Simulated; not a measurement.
# Angle-resolved view of monolayer GeSe, strain +2 %, part 2 of 2

How far below the vacuum do the levels of monolayer GeSe, strain +2 % lie, and where along the normal do they sit?

DFT, PBEsol, plane-wave PAW, scalar-relativistic; PAW set soft_1.

So far: Set-up; Relaxation; Bands by layer.

## (3) Bands by layer (continued)

Peaks of A(k,E) at the labelled points: for each region the eleven nearest the zero at most, each over 6 % of that point's highest, and the highest may be left out; weight and spread sum the levels within three half widths or 0.3 eV, so near peaks share levels. Peaks of the spectral function, the first 40 of 83 rows:

```csv
point,weight on,E (eV),A (1/eV),weight near the peak,rms spread of levels (eV)
X,total,-2.86,4.464,2,0
X,total,-2.16,4.507,2,0
X,total,-0.92,4.354,2,0
X,total,1.54,4.542,2,0
X,total,2.14,4.556,2,0
X,total,3.42,4.347,2,0
X,top,-2.86,1.085,0.485,0
X,top,-2.16,1.106,0.49,0
X,top,-0.92,1.173,0.54,0
X,top,1.54,1.228,0.542,0
X,top,2.14,1.189,0.519,0
X,top,3.42,1.34,0.619,0
X,middle,-2.86,1.172,0.533,0
X,middle,-2.16,0.891,0.39,0
X,middle,-0.92,0.81,0.372,0
X,middle,1.54,0.589,0.258,0
X,middle,2.14,0.622,0.274,0
X,middle,3.42,0.58,0.267,0
Γ,total,-3.84,2.418,1,0
Γ,total,-3.38,2.552,1,0
Γ,total,-2.88,2.422,1,0
Γ,total,-1.52,3.797,2,0.058
Γ,total,-0.4,2.24,1,0
Γ,total,1.8,2.254,1,0
Γ,total,2.68,2.373,1,0
Γ,total,3.3,2.428,1,0
Γ,total,4.02,2.573,2,0.214
Γ,total,4.44,2.611,2,0.214
Γ,total,5.1,2.746,3,0.209
Γ,top,-3.84,0.732,0.314,0
Γ,top,-3.38,0.558,0.209,0
Γ,top,-2.88,0.51,0.205,0
Γ,top,-1.52,1.082,0.571,0.058
Γ,top,-0.4,0.727,0.328,0
Γ,top,1.8,0.732,0.331,0
Γ,top,2.68,0.494,0.202,0
Γ,top,3.3,0.581,0.241,0
Γ,top,4.02,0.55,0.474,0.212
Γ,top,4.44,0.681,0.474,0.212
Γ,top,5.08,0.697,0.441,0.208
```

The DOS has structure finer than the step of the table below, so its rows give means over 2 eV, whole bins alone (the curve runs from -26.2 to 4.89 eV). Peaks (eV: height): total -24.3: 84.9; Se 4p -3.3: 2.80, -2.5: 2.84, -1.9: 2.82, -0.6: 2.67; Ge 4p 2.1: 3.94, 2.9: 2.29, 3.4: 3.45, 3.8: 2.39; Ge 4s -7.8: 3.38, -0.6: 0.689; Se 4s -13.5: 1.27, -12.6: 4.96.

Table of DOS by E, zero at the valence-band maximum; means over each step; values in states/eV/cell:

```csv
E (eV),total,Se 4p,Ge 4p,Ge 4s,Se 4s,Ge 3d
-24,10.0,0.00569,4.7e-4,2.8e-5,0.00242,9.99
-22,0,0,0,0,0,0
-20,0,0,0,0,0,0
-18,0,0,0,0,0,0
-16,0,0,0,0,0,0
-14,0.731,0.0160,0.0955,0.116,0.501,4.2e-4
-12,1.27,0.00892,0.161,0.0572,1.04,0.00214
-10,0,0,0,0,0,0
-8,1.67,0.420,0.0347,1.09,0.114,4.1e-4
-6,0.334,0.0774,0.00696,0.174,0.0748,0
-4,2.03,1.22,0.689,0.0788,0.0221,0.00152
-2,2.74,1.83,0.694,0.149,0.0313,0.00217
0,1.23,0.702,0.292,0.203,0.0143,6.0e-4
2,2.21,0.406,1.50,0.0527,0.119,4.4e-4
```

Sums over each group's atoms; a table of it gives point samples, which can step over narrow peaks. The DOS of the group by E, zero at the valence-band maximum; 7 of 10 lines; values in states/eV:

```csv
E (eV),layer 1: Se 4p,layer 2: Se 4p,layer 1: Ge 4p,layer 2: Ge 4p,layer 1: Ge 4s,layer 2: Ge 4s,layer 1: Se 4s
-26,0,0,0,0,0,0,0
-24,0.00176,0.00176,1.5e-4,1.5e-4,8.7e-6,8.7e-6,6.8e-4
-22,0,0,0,0,0,0,0
-20,0,0,0,0,0,0,0
-18,0,0,0,0,0,0,0
-16,0,0,0,0,0,0,0
-14,0.00494,0.00494,0.0212,0.0212,0.0614,0.0614,0.173
-12,4.6e-6,4.6e-6,2.7e-4,2.7e-4,2.4e-5,2.4e-5,0.00172
-10,0,0,0,0,0,0,0
-8,0.452,0.452,0.0278,0.0278,1.17,1.17,0.0580
-6,0.0383,0.0383,0.00415,0.00415,0.0890,0.0890,0.0447
-4,0.519,0.519,0.323,0.323,0.0330,0.0330,0.00813
-2,1.28,1.28,0.296,0.296,0.0117,0.0117,0.0200
0,0.126,0.126,0.0254,0.0254,0.0381,0.0381,0.00264
2,0.369,0.369,1.60,1.60,0.0656,0.0656,0.151
4,0.330,0.330,0.753,0.753,0.0152,0.0152,0.0208
```

Simulated valence spectra by photon energy, shown to 13 eV, since a deeper line would dwarf them at some energies; the 100 % can be that line's tail at the edge; this run's widths, added to any smearing of the DOS itself: Gaussian 0.15 eV, Lorentzian 0.05 eV plus 0.08 an eV of depth. The intensity by binding energy, zero at the valence-band maximum; values in % of the maximum within 13 eV:

```csv
binding energy (eV),21.2 eV,100 eV,1486.7 eV,5950 eV
-1.0,1.40,3.89,2.28,1.18
-0.5,2.33,4.53,3.26,1.78
0.0,14.7,12.0,16.3,10.2
0.5,85.3,51.4,88.7,55.5
1.0,76.1,48.6,81.7,51.7
1.5,69.5,35.6,66.0,37.4
2.0,96.8,36.5,80.4,39.7
2.5,96.1,38.7,82.3,41.6
3.0,89.5,37.0,77.6,39.0
3.5,87.3,38.3,77.6,40.0
4.0,47.4,24.7,44.3,23.5
4.5,29.6,18.8,29.5,16.3
5.0,8.70,11.8,11.9,7.80
5.5,5.04,14.3,12.0,10.2
6.0,6.15,23.2,20.5,19.9
6.5,8.23,32.4,29.6,29.7
7.0,12.5,47.0,44.7,45.3
7.5,21.1,76.8,75.4,77.3
8.0,19.8,70.5,68.7,69.7
8.5,6.80,29.6,25.1,24.5
9.0,2.76,18.0,12.4,11.4
9.5,1.55,15.6,9.26,8.12
10.0,1.03,15.7,8.81,7.71
10.5,0.746,17.5,9.92,9.04
11.0,0.575,21.4,13.1,12.7
11.5,-,30.0,20.7,21.8
12.0,-,52.5,41.6,46.7
12.5,-,93.5,80.3,93.0
```

Maxima picked by a test of local sharpness, so broad peaks and shoulders can be missing; peaks within 0.45 eV of a curve's cut are left out. Valence peaks, by row:

```csv
photon energy (eV),binding energy (eV),height (% of the maximum within 13 eV),main shell,its share (%)
21.2,7.738,23.7,Se 4p,96.57
21.2,3.288,100,Se 4p,84.55
21.2,2.438,98.14,Se 4p,88.2
21.2,1.988,97.39,Se 4p,91.11
21.2,1.388,75.91,Se 4p,85.25
21.2,0.988,77.29,Se 4p,83.08
21.2,0.588,96.57,Se 4p,87.1
100,24.29,1857,Ge 3d,99.98
100,12.69,100,Se 4s,78.65
100,7.738,84.24,Ge 4s,73.56
100,3.288,41.41,Se 4p,53.44
100,2.438,39.08,Se 4p,57.98
100,1.988,36.66,Se 4p,63.36
100,1.338,41.68,Se 4p,39.26
100,0.988,49.48,Ge 4s,41.8
100,0.588,57.44,Ge 4s,40.12
1487,24.29,418.6,Ge 3d,99.87
1487,12.69,86.23,Se 4s,86.1
1487,7.738,83.17,Ge 4s,66.35
1487,3.288,87.09,Se 4p,72.47
1487,2.438,83.77,Se 4p,77.14
1487,1.988,80.89,Se 4p,81.9
1487,1.388,74.81,Se 4p,64.58
1487,0.988,83.12,Se 4p,57.67
1487,0.588,100,Se 4p,62.79
5950,24.29,35.77,Ge 3d,98.52
5950,12.69,100,Se 4s,92.54
5950,7.738,85.07,Ge 4s,77.76
5950,3.288,43.95,Se 4p,66.41
5950,2.438,42.18,Se 4p,70.85
5950,1.988,39.95,Se 4p,76.67
5950,1.338,44.08,Se 4p,48.94
5950,0.988,52.65,Se 4p,42.1
5950,0.588,62.47,Se 4p,46.48
```

From the valence-band maximum. Table of planar mean, electrostatic potential by z:

```csv
z (Å),"planar mean, electrostatic potential (eV)"
0.0,4.74
0.5,4.74
1.0,4.74
1.5,4.74
2.0,4.74
2.5,4.74
3.0,4.74
3.5,4.74
4.0,4.74
4.5,4.74
5.0,4.72
5.5,4.65
6.0,4.33
6.5,2.94
7.0,-2.36
7.5,-5.05
8.0,-5.18
8.5,-0.738
9.0,1.56
9.5,-3.41
10.0,-5.26
10.5,-4.60
11.0,0.434
11.5,3.78
12.0,4.53
12.5,4.69
13.0,4.73
13.5,4.74
14.0,4.74
14.5,4.74
15.0,4.74
15.5,4.74
16.0,4.74
16.5,4.74
17.0,4.74
17.5,4.74
```

The intensity has structure finer than the step of the table below, so its rows give means over 2 eV, whole bins alone (the curve runs from -26.2 to 1.39 eV). Peaks (eV: height): Ge K-beta valence -2.8: 100.0; Ge K-beta valence, E along x -3.0: 103; Ge K-beta valence, E along y -2.8: 96.4; Ge K-beta valence, E along z -1.4: 104; Ge L3-N1 -7.6: 99.9, -0.8: 35.8.

Shapes are the site's partial DOS without matrix elements, which overweights lines from ligand s bands. Table of intensity by emission energy less the core level's binding energy, zero at the valence-band maximum; means over each step; 7 of 10 lines; values in % of the unpolarised maximum:

```csv
emission energy less the core level's binding energy (eV),Ge K-beta valence,"Ge K-beta valence, E along x","Ge K-beta valence, E along y","Ge K-beta valence, E along z",Ge L3-N1,Se K-beta valence,"Se K-beta valence, E along x"
-24,0.856,0.849,0.860,0.859,0.402,0.806,0.795
-22,1.12,1.11,1.13,1.13,0.542,0.912,0.901
-20,1.60,1.59,1.60,1.61,0.785,1.11,1.10
-18,2.61,2.59,2.61,2.62,1.29,1.46,1.44
-16,5.49,5.44,5.48,5.56,2.96,2.09,2.06
-14,14.5,14.6,14.4,14.6,10.2,3.32,3.26
-12,16.5,17.3,15.7,16.5,10.3,5.07,5.10
-10,9.54,9.88,9.52,9.21,16.1,9.85,10.2
-8,12.5,12.9,13.3,11.2,77.9,22.1,22.9
-6,26.6,29.1,28.7,21.8,39.7,32.1,32.7
-4,77.1,82.9,78.3,70.3,14.8,70.7,70.4
-2,93.7,84.9,93.5,103,20.8,95.4,92.1
0,51.1,32.8,55.1,65.4,20.9,54.3,49.8
```

Sums over each group's atoms; left-over states aren't shared out by site. Site centres, by row:

```csv
group,element,shell,occupied states,centre of occupied part (eV),centre up to the window's top (eV)
layer 1,Ge,4s,1.869,-6.66,-6.163
layer 1,Ge,4p,1.973,-3.93,0.5338
layer 1,Ge,3d,9.998,-24.28,-24.28
layer 1,Se,4s,1.798,-11.89,-10.61
layer 1,Se,4p,4.28,-2.989,-1.501
layer 2,Se,4s,1.798,-11.89,-10.61
layer 2,Se,4p,4.28,-2.989,-1.501
layer 2,Ge,4s,1.869,-6.66,-6.163
layer 2,Ge,4p,1.973,-3.93,0.5338
layer 2,Ge,3d,9.998,-24.28,-24.28
```

Shapes are the site's partial DOS without matrix elements, which overweights lines from ligand s bands. Emission peaks, by row:

```csv
line,energy (eV),height (%)
Ge K-beta valence,-12.84,19.89
Ge K-beta valence,-2.838,100
"Ge K-beta valence, E along x",-12.79,20.63
"Ge K-beta valence, E along x",-2.988,103.1
"Ge K-beta valence, E along y",-12.89,19.21
"Ge K-beta valence, E along y",-2.838,96.41
"Ge K-beta valence, E along z",-12.84,19.86
"Ge K-beta valence, E along z",-1.438,104.4
Ge L3-N1,-13.14,13.59
Ge L3-N1,-7.638,100
Ge L3-N1,-0.838,35.87
Se K-beta valence,-2.338,100
"Se K-beta valence, E along x",-2.288,96.36
"Se K-beta valence, E along y",-2.488,99.88
"Se K-beta valence, E along z",-2.238,104
Se L3-N1,-12.79,100
Se L3-N1,-7.288,16.57
```

The broadened DOS, unweighted empty DOS by E, zero at the valence-band maximum; read off at these points:

E (eV), broadened DOS, unweighted empty DOS (states/eV/cell) and a bar:
```
    -0.96       0.00 
    -0.86       0.00 
    -0.66       0.00 
    -0.56       0.00 
    -0.36       0.00 
    -0.26       0.00 
    -0.06       0.00 
     0.04       0.00 
     0.14       0.00 
     0.34       0.00 
     0.44       0.00 
     0.64       0.00 
     0.74       0.01 
     0.94       0.05 
     1.04       0.10 #
     1.14       0.20 #
     1.34       0.53 ####
     1.44       0.79 ######
     1.64       1.52 ###########
     1.74       2.04 ###############
     1.94       3.24 ########################
     2.04       3.63 ###########################
     2.14       3.71 ############################
     2.24       3.50 ##########################
     2.34       3.15 #######################
     2.44       2.84 #####################
     2.64       2.73 ####################
     2.74       2.87 #####################
     2.94       3.29 ########################
     3.04       3.55 ##########################
     3.24       4.00 ##############################
     3.34       4.03 ##############################
     3.44       3.88 #############################
     3.64       3.35 #########################
     3.74       3.14 #######################
     3.94       2.87 #####################
     4.04       2.82 #####################
     4.24       2.96 ######################
     4.34       3.04 #######################
```

The spectra weight each projected shell by its atomic cross section (Dirac–Hartree–Slater) and angular factor, for linear light with the analyser at 0° from the polarisation. Broadening, on top of any smearing of the DOS itself: a Gaussian of 0.15 eV and a Lorentzian of 0.05 eV plus 0.08 times the binding energy (full widths), Fermi edge at 77 K. Each atom is damped by exp[−depth/(λ cos θ)], θ = 0° from the normal, λ from the universal curve. Curves are cut 10 eV under the photon energy, above any shell that the free atom's threshold puts out of reach, or at the lower edge of the window: 11.2 eV at 21.2 eV, 26.2 eV at 100 eV, 26.2 eV at 1486.7 eV and 26.2 eV at 5950 eV. Dipole terms alone, which is rough above 3 keV; no background, satellites or final-state effects.

Share of each shell in the spectrum's area (%), by photon energy:

```csv
shell,21.2 eV,100 eV,1486.7 eV,5950 eV
Ge 4s,0.0,2.6,7.4,25.4
Ge 4p,12.9,0.4,3.3,3.9
Ge 3d,0.0,92.0,65.5,15.9
Se 4s,0.0,3.4,10.2,36.6
Se 4p,87.1,1.5,13.6,18.1
```

Regions along c: top from 10.1 to 14.1 Å, middle from 8.3 to 9.5 Å. The top region's edge passes close to a layer, so the weights are only a guide.

States with weight above 0.08 nearest the zero at X of the zone, within the window kept, -7.3 to 5.1 eV (levels that the program groups as degenerate share a row):

```csv
E (eV),"weight, total","weight, top","weight, middle"
-2.85,2.00,0.48,0.53
-2.16,2.00,0.49,0.39
-0.93,2.00,0.54,0.37
1.54,2.00,0.54,0.26
2.15,2.00,0.52,0.27
3.43,2.00,0.62,0.27
```

States with weight above 0.08 nearest the zero at Γ of the zone, within the window kept, -7.3 to 5.1 eV (levels that the program groups as degenerate share a row):

```csv
E (eV),"weight, total","weight, top","weight, middle"
-3.83,1.00,0.31,0.21
-3.38,1.00,0.21,0.23
-2.88,1.00,0.20,0.20
-1.58,1.00,0.30,0.07
-1.47,1.00,0.27,0.07
-0.39,1.00,0.33,0.19
1.80,1.00,0.33,0.17
2.68,1.00,0.20,0.23
3.31,1.00,0.24,0.16
4.02,1.00,0.20,0.21
```

States with weight above 0.08 nearest the zero at Y of the zone, within the window kept, -7.3 to 5.1 eV (levels that the program groups as degenerate share a row):

```csv
E (eV),"weight, total","weight, top","weight, middle"
-2.53,2.00,0.61,0.54
-1.82,2.00,0.45,0.31
-0.34,2.00,0.44,0.44
1.81,2.00,0.57,0.18
2.90,2.00,0.50,0.28
3.26,2.00,0.63,0.28
```

States with weight above 0.08 nearest the zero at S of the zone, within the window kept, -7.3 to 5.1 eV (levels that the program groups as degenerate share a row):

```csv
E (eV),"weight, total","weight, top","weight, middle"
-4.52,2.00,0.43,0.45
-3.48,2.00,0.55,0.27
-1.43,2.00,0.67,0.36
3.35,2.00,0.58,0.44
4.99,2.00,0.44,0.41
```

The largest force component on a free atom is 0.011 eV/Å, so the atoms are at rest for these settings too.

## (4) What came out

```yaml
ionisation_potential: 4.74 eV
electron_affinity_kohn_sham: 3.54 eV
```

**Reading.** The valence top of monolayer GeSe, strain +2 % lies 4.74 eV below the vacuum and the lowest empty level 3.54 eV. The gap on the path is indirect, from a point between Γ and Y to a point between X and Γ. At 21.2 eV the valence spectrum has its highest listed peaks within 10.8 eV at 0.6 eV (Se 4p), 1.0 eV (Se 4p), 2.0 eV (Se 4p), 2.4 eV (Se 4p) and 3.3 eV (Se 4p). At 1486.7 eV the valence spectrum has its highest listed peaks within 13 eV at 0.6 eV (Se 4p), 2.4 eV (Se 4p), 3.3 eV (Se 4p), 7.7 eV (Ge 4s) and 12.7 eV (Se 4s), and the deeper Ge 3d line at 24.3 eV is higher still (without the spin–orbit splitting that a measurement shows). The shell named is the one with most of the intensity, cross sections included, not always the one with most states there. In the main run, from 1486.7 eV towards hard X-rays the Se 4s share grows by 26 points, as its cross section falls more slowly with photon energy than those of the shells it gains on. The strain counts from the parent's lattice, not from this functional's own. Where the k-mesh misses a band edge that the path finds, ionisation potential and affinity are moved to the path's edges (step: bands). Semilocal functionals put filled localised shells such as Ge 3d too near the top of the filled states. The affinity uses the Kohn–Sham gap, which is too small, so the true affinity is lower and the true ionisation potential usually higher.

Measured cost of the runs behind these results (GeSe, 4 atoms, cutoff 420 eV), all on 4 threads of Arm Neoverse V1, shared host:

| run | level | k-mesh | wall time |
| --- | --- | --- | --- |
| relaxation of atoms | PBEsol+D3(BJ) | 6×6×1 | 22 s |
| SCF, states at listed k-points and DOS | PBEsol | 8×6×1 | 23 s |

[Logs are printed without paths, hosts, clocks, repeated set-up lines and the standing remarks that a program may print on its own settings, such as how far it seeks lower states.]

[Hosts, paths, dates, database ids (printed as entryN), source tags and the programs' standing remarks are cut or masked in the printed files.]

[Maps of the electrostatic potential energy from the program leave out the sawtooth potential of an applied field or a dipole correction, so their vacuum need not be flat; work functions include it.]
